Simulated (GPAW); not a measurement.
## NaMnCl3: which magnetic order is lowest

A self-consistent run ends on one state, which hangs on the start. Several orders of NaMnCl3 are started in GPAW and their energies compared.

Program: GPAW 26.7.0. Level of theory: PBE with U = 4 eV on Mn d; plane waves with GPAW's PAW setups, scalar-relativistic. Results are calculated unless marked as measured.

## (1) Starting point

It takes space group R-3 (No. 148, trigonal). The conventional cell has a = 6.591 Å, b = 6.591 Å, c = 18.627 Å, α = 90.00°, β = 90.00°, γ = 120.00°. Nearest to Na lie 6 Cl at 2.72 to 2.90 Å. Nearest to Mn lie 6 Cl at 2.52 to 2.59 Å. Nearest to Cl lie 2 Mn at 2.52 to 2.59 Å and 2 Na at 2.72 to 2.90 Å. Farther neighbours and most contacts between anions are not listed.

As a file:

```cif
data_structure
_symmetry_space_group_name_H-M 'R-3:H'
_symmetry_Int_Tables_number 148
_cell_length_a 6.5910
_cell_length_b 6.5910
_cell_length_c 18.6270
_cell_angle_alpha 90.000
_cell_angle_beta 90.000
_cell_angle_gamma 120.000
_cell_volume 700.77
loop_
_atom_site_label
_atom_site_type_symbol
_atom_site_symmetry_multiplicity
_atom_site_Wyckoff_symbol
_atom_site_fract_x
_atom_site_fract_y
_atom_site_fract_z
_atom_site_occupancy
Na1 Na 6 c 0.00000 0.00000 0.14490 1
Mn1 Mn 6 c 0.33333 0.66667 0.00737 1
Cl1 Cl 18 f 0.37130 0.01050 0.07770 1
```

## (2) Start 1: ferro ++

Parallel moments need no larger cell; this start tests for a ferromagnetic state only. A Hubbard U of customary size acts on the open shell; it was not fitted to this crystal.

The input, order1.py:

```python
import json
import numpy as np
from ase import Atoms
from ase.parallel import paropen, parprint
from gpaw import GPAW

atoms = Atoms(['Na', 'Na', 'Mn', 'Mn', 'Cl', 'Cl', 'Cl', 'Cl', 'Cl', 'Cl'],
    cell=[[3.2955, 1.90265781, 6.209],
         [-3.2955, 1.90265781, 6.209],
         [0.0, -3.80531562, 6.209]],
    scaled_positions=[[0.1449, 0.1449, 0.1449],
         [0.8551, 0.8551, 0.8551],
         [0.3407, 0.3407, 0.3407],
         [0.6593, 0.6593, 0.6593],
         [0.449, 0.7169, 0.0672],
         [0.0672, 0.449, 0.7169],
         [0.7169, 0.0672, 0.449],
         [0.551, 0.2831, 0.9328],
         [0.9328, 0.551, 0.2831],
         [0.2831, 0.9328, 0.551]],
    pbc=True,
    magmoms=[0.0, 0.0, 4.5, 4.5, 0.0, 0.0, 0.0, 0.0, 0.0, 0.0])
atoms.calc = GPAW(mode={'name': 'pw', 'ecut': 700},
    xc='PBE',
    kpts={'size': (4, 4, 4), 'gamma': True},
    occupations={'name': 'fermi-dirac', 'width': 0.05},
    convergence={'density': 1e-05, 'energy': 1e-05},
    maxiter=200,
    setups={'Mn': ':d,4.0'},
    symmetry={'tolerance': 1e-4},
    txt='order1.txt')
e = atoms.get_potential_energy(force_consistent=True)
res = {'free_energy': e, 'energy_sigma0': atoms.get_potential_energy(), 'fermi_energy': atoms.calc.get_fermi_level()}
res['moments'] = atoms.get_magnetic_moments().tolist()
res['total'] = atoms.get_magnetic_moment()
parprint('site moments (muB):', np.round(res['moments'], 3))
parprint(f"total moment: {res['total']:.3f} muB")
parprint(f'free energy: {e:.6f} eV')
atoms.calc.write('order1.gpw')
with paropen('results.json', 'w') as f:
    json.dump(res, f)
```

Launch:

```sh
OMP_NUM_THREADS=1 mpirun -n 4 gpaw python order1.py > order1.log
```

Log:

```text
site moments (muB): [3.000e-03 3.000e-03 4.524e+00 4.524e+00 2.600e-02 2.600e-02 2.600e-02
 2.600e-02 2.600e-02 2.600e-02]
total moment: 10.000 muB
free energy: -46.119070 eV

--- order1.txt ---
Input parameters:
  mode=PW(ecut=700),
  convergence={'density': 1e-05, 'energy': 1e-05},
  kpts=MonkhorstPack(size=(4, 4, 4), gamma=True),
  maxiter=200,
  occupations=Occupations(name='fermi-dirac', width=0.05),
  setups={'Mn': ':d,4.0'},
  symmetry=Symmetry(tolerance=0.0001),
  xc=XC(name='PBE')

Diagonalizing LCAO Hamiltonian
Converting LCAO to pw mode

             Na

             Mn
                  Cl
        Cl
              Cl

             Cl
                   Cl
         Cl
             Mn

             Na

Atoms  # Å, Bohr magnetons
|   | symbol |         x |         y |         z |    initial magnetic moments |
|---|--------|-----------|-----------|-----------|-----------------------------|
| 0 |     Na |  0.000000 | -0.000000 |  2.699052 | ( 0.0000,  0.0000,  0.0000) |
| 1 |     Na | -0.000000 |  0.000000 | 15.927948 | ( 0.0000,  0.0000,  0.0000) |
| 2 |     Mn | -0.000000 |  0.000000 |  6.346219 | ( 0.0000,  0.0000,  4.5000) |
| 3 |     Mn | -0.000000 |  0.000000 | 12.280781 | ( 0.0000,  0.0000,  4.5000) |
| 4 |     Cl | -0.882864 |  1.962592 |  7.656318 | ( 0.0000,  0.0000,  0.0000) |
| 5 |     Cl | -1.258222 | -1.745879 |  7.656318 | ( 0.0000,  0.0000,  0.0000) |
| 6 |     Cl |  2.141086 | -0.216713 |  7.656318 | ( 0.0000,  0.0000,  0.0000) |
| 7 |     Cl |  0.882864 | -1.962592 | 10.970682 | ( 0.0000,  0.0000,  0.0000) |
| 8 |     Cl |  1.258222 |  1.745879 | 10.970682 | ( 0.0000,  0.0000,  0.0000) |
| 9 |     Cl | -2.141086 |  0.216713 | 10.970682 | ( 0.0000,  0.0000,  0.0000) |

Unit cell  # Å
| periodic |         x |         y |        z |  lengths |    angles |
|----------|-----------|-----------|----------|----------|-----------|
|      yes |  3.295500 |  1.902658 | 6.209000 | 7.282315 | 53.812847 |
|      yes | -3.295500 |  1.902658 | 6.209000 | 7.282315 | 53.812847 |
|      yes |  0.000000 | -3.805316 | 6.209000 | 7.282315 | 53.812847 |

Number of symmetries: 6

BZ-sampling:
  Number of BZ points: 64
  Number of IBZ points: 14

  Monkhorst-Pack size: [4, 4, 4]
  Monkhorst-Pack shift: [0.125, 0.125, 0.125]

K-points  # in reciprocal-cell coordinates
|     |                                coordinates |     weight |
|-----|--------------------------------------------|------------|
|   0 | (  0.00000000,   0.00000000,   0.00000000) | 0.01562500 |
|   1 | (  0.25000000,   0.00000000,  -0.25000000) | 0.09375000 |
|   2 | (  0.25000000,   0.00000000,   0.00000000) | 0.09375000 |
|   3 | (  0.25000000,   0.25000000,  -0.25000000) | 0.09375000 |
|   4 | (  0.25000000,   0.25000000,   0.00000000) | 0.09375000 |
|   5 | (  0.25000000,   0.25000000,   0.25000000) | 0.03125000 |
|   6 | (  0.50000000,   0.00000000,   0.00000000) | 0.04687500 |
|   7 | (  0.50000000,   0.00000000,   0.25000000) | 0.09375000 |
|   8 | (  0.50000000,   0.25000000,  -0.25000000) | 0.09375000 |
|   9 | (  0.50000000,   0.25000000,   0.00000000) | 0.09375000 |
| ... |                                            |            |
|  13 | (  0.50000000,   0.50000000,   0.50000000) | 0.01562500 |

Plane wave coefficients: 9879
Cutoff: 700.0 eV

Spin-components: 2 (collinear spins)
Bands:           61
Projectors:      52
Spin-degeneracy: 1
Datatype:        complex128

Parallelization:
  kpt:    4
  domain: 1
  band:   1

Density:
  Valence electrons: 86.0
  Components: 2
  Grid points: [45 45 45]
  Charge: 0.0  # |e|

Potential:
  Grid points: [45 45 45]

species:
  Na:
    name:    Sodium
    Z:       11.0
    valence: 7
    core:    4
    charge:  0.0  # [|e|]
    compensation charges:
      type: gauss
      rc: 0.37  # [Å]
      lmax: 2
    cutoffs:
      filter: 2.17  # [Å]
      core: 2.59  # [Å]
    projectors
    | kind |    occ | energy [eV] | rcut [Å] |
    |------|--------|-------------|----------|
    |   3s |  1.000 |      -2.744 |    1.201 |
    |   2p |  6.000 |     -28.672 |    1.217 |
    |   3p |  0.000 |      -0.743 |    1.217 |
    |    s |        |      24.468 |    1.201 |
    |    d |        |       0.000 |    1.238 |

    Using partial waves for Na as LCAO basis

  Mn:
    name:    Manganese
    Z:       25.0
    valence: 15
    core:    10
    charge:  0.0  # [|e|]
    Hubbard: {U: 4.0,  # eV
              l: 2,
              scale: True}
    compensation charges:
      type: gauss
      rc: 0.38  # [Å]
      lmax: 2
    cutoffs:
      filter: 2.14  # [Å]
      core: 0.86  # [Å]
    projectors
    | kind |    occ | energy [eV] | rcut [Å] |
    |------|--------|-------------|----------|
    |   3s |  2.000 |     -85.859 |    1.275 |
    |   4s |  2.000 |      -5.106 |    1.275 |
    |   3p |  6.000 |     -54.597 |    1.281 |
    |   4p |  0.000 |      -1.371 |    1.281 |
    |   3d |  5.000 |      -6.771 |    1.138 |
    |    d |        |      20.441 |    1.138 |

    Using partial waves for Mn as LCAO basis

  Cl:
    name:    Chlorine
    Z:       17.0
    valence: 7
    core:    10
    charge:  0.0  # [|e|]
    compensation charges:
      type: gauss
      rc: 0.25  # [Å]
      lmax: 2
    cutoffs:
      filter: 1.40  # [Å]
      core: 1.49  # [Å]
    projectors
    | kind |    occ | energy [eV] | rcut [Å] |
    |------|--------|-------------|----------|
    |   3s |  2.000 |     -20.689 |    0.794 |
    |   3p |  5.000 |      -8.594 |    0.794 |
    |    s |        |       6.523 |    0.794 |
    |    p |        |      18.617 |    0.794 |
    |    d |        |       0.000 |    0.794 |

    Using partial waves for Cl as LCAO basis

Reference energy: -147195.093515  # eV

eigensolver:
  PPCG
  Converge bands: occupied
  niter=2

density mixing:
  MSR1-Mixer
  Pratt-step length: 0.05
  Maximum mixing coefficient: 0.75
  Old densities: 10
  SVD Regularization: 0.005
  Good broyden scale: 1.0
  Trust region scale: 1.0
  Backstep threshold: 4.0
  History deletion threshold: 6.0
  Fourier metric: weight=20.0, sigma=0.015

occupation numbers:
  Fermi-Dirac:
    width: 0.0500  # eV

poisson solver:
  ecut: 5600.0  # eV

xc functional:
  name: PBE with 2 nearest neighbor stencil

convergence criteria:
- Maximum integral of absolute [dens]ity change: 1e-05 electrons / valence electron
- Maximum [total energy] change in last 3 cyles: 1e-05 eV / valence electron
- Maximum integral of absolute [eigenst]ate change: 4e-08 eV^2 / valence electron
maximum number of iterations: 200

SCF iterations
|iter     |      energy | eigst |  dens |  magmom |
|---------|-------------|-------|-------|---------|
|iter:   1|       0s |  -46.299679 | +0.03 |       |  +9.0136|
|iter:   2|       8s |  -46.276355 | -1.40 | -1.15 |  +9.0629|
|iter:   3|      15s |  -46.224904 | -1.44 | -1.18 |  +9.6775|
|iter:   4|      21s |  -46.098338 | -1.49 | -1.61 |  +9.8690|
|iter:   5|      29s |  -46.115740 | -2.62 | -1.98 |  +9.9782|
|iter:   6|      36s |  -46.118605 | -3.52 | -2.45 |  +9.9981|
|iter:   7|      43s |  -46.119059 | -4.45 | -2.83 | +10.0039|
|iter:   8|      50s |  -46.119068c| -5.43 | -3.57 | +10.0012|
|iter:   9|      56s |  -46.119070c| -6.28 | -4.08 | +10.0001|
|iter:  10|      63s |  -46.119070c| -7.09 | -4.55 | +10.0000|
|iter:  11|      69s |  -46.119070c| -7.57c| -4.90 | +10.0000|
|iter:  12|      72s |  -46.119070c| -7.96c| -5.58c| +10.0000|

Converged in 12 steps
Energy contributions relative to reference atoms: (reference = -147195.093515)

Energy contributions:
  Kinetic:          78.684102
  Coulomb:         -69.888731
  Zero:              0.408326
  External:          0.000000
  Xc:              -55.322766
  Entropy:          -0.000000
  Spinorbit:         0.000000
  ----------------------------
  Free energy:     -46.119070
  Extrapolated:    -46.119070

dipole moment: (-0.000000, -0.000000, 0.000028)  # |e|*Ang

Total magnetic moment: (0.000000, 0.000000, 9.999998)

Local magnetic moments
|        x |        y |        z |
|----------|----------|----------|
| 0.000000 | 0.000000 | 0.003114 |  # Na   0
| 0.000000 | 0.000000 | 0.003114 |  # Na   1
| 0.000000 | 0.000000 | 4.523701 |  # Mn   2
| 0.000000 | 0.000000 | 4.523701 |  # Mn   3
| 0.000000 | 0.000000 | 0.025878 |  # Cl   4
| 0.000000 | 0.000000 | 0.025878 |  # Cl   5
| 0.000000 | 0.000000 | 0.025878 |  # Cl   6
| 0.000000 | 0.000000 | 0.025878 |  # Cl   7
| 0.000000 | 0.000000 | 0.025878 |  # Cl   8
| 0.000000 | 0.000000 | 0.025878 |  # Cl   9

Fermi level: 2.800
Eigenvalues  # (at kpt = [0.000, 0.000, 0.000])
| band index |      eig [eV] | occ [0-1] |      eig [eV] | occ [0-1] |
|------------|---------------|-----------|---------------|-----------|
|          0 |       -78.659 |     1.000 |       -73.530 |     1.000 |
|        ... |               |           |               |           |
|         35 |        -0.917 |     1.000 |         0.160 |     1.000 |
|         36 |        -0.917 |     1.000 |         0.160 |     1.000 |
|         37 |        -0.661 |     1.000 |         0.188 |     1.000 |
|         38 |        -0.526 |     1.000 |         5.740 |     0.000 |
|         39 |         0.012 |     1.000 |         6.142 |     0.000 |
|         40 |         0.012 |     1.000 |         6.265 |     0.000 |
|         41 |         0.150 |     1.000 |         6.266 |     0.000 |
|         42 |         0.150 |     1.000 |         6.337 |     0.000 |
|         43 |         0.161 |     1.000 |         6.398 |     0.000 |
|         44 |         0.743 |     1.000 |         6.398 |     0.000 |
|         45 |         0.743 |     1.000 |         6.939 |     0.000 |
|         46 |         1.004 |     1.000 |         6.940 |     0.000 |
|         47 |         1.004 |     1.000 |         7.022 |     0.000 |
|         48 |         5.228 |     0.000 |         7.023 |     0.000 |
|         49 |         7.249 |     0.000 |         7.852 |     0.000 |
|         50 |         7.551 |     0.000 |         8.504 |     0.000 |
|        ... |               |           |               |           |
|         60 |        10.986 |     0.000 |        11.278 |     0.000 |

Gap: 4.180 eV
Transition (v -> c):
  (s=0, k=1, n=47, [0.25, 0.00, -0.25]) -> (s=0, k=0, n=48, [0.00, 0.00, 0.00])
Direct/indirect transitions are different
Direct gap: 4.224 eV
Transition at: (s=0, k=0, n=47, [0.00, 0.00, 0.00])
```

Run time: 89 s. Hardware: 4 MPI ranks of Intel Xeon Platinum 8559C (Emerald Rapids), shared host; peak memory 2 GiB.

Spin moment in the augmentation sphere by atom:

```csv
atom,spin moment in the augmentation sphere (μB)
Na1,0.00
Na2,0.00
Mn3,4.52
Mn4,4.52
Cl5,0.03
Cl6,0.03
Cl7,0.03
Cl8,0.03
Cl9,0.03
Cl10,0.03
```

This step gave:

- magnetization: 10.000 μB
- final state: ferromagnetic

After 12 cycles the largest moment stands at 4.52 μB.

(Continued in part 2 of 2.)

[Logs and program files are shortened in this print: banners, set-up blocks, solver, clock and traceback lines can be left out without a mark of their own.]

[Logs are printed without paths, hosts, clocks, repeated set-up lines and the standing remarks that a program may print on its own settings, such as how far it seeks lower states.]

[Hosts, paths, dates, database ids (printed as entryN), source tags and the programs' standing remarks are cut or masked in the printed files.]

[Where a cell is said to come from a database of computed structures, the database is the Materials Project.]
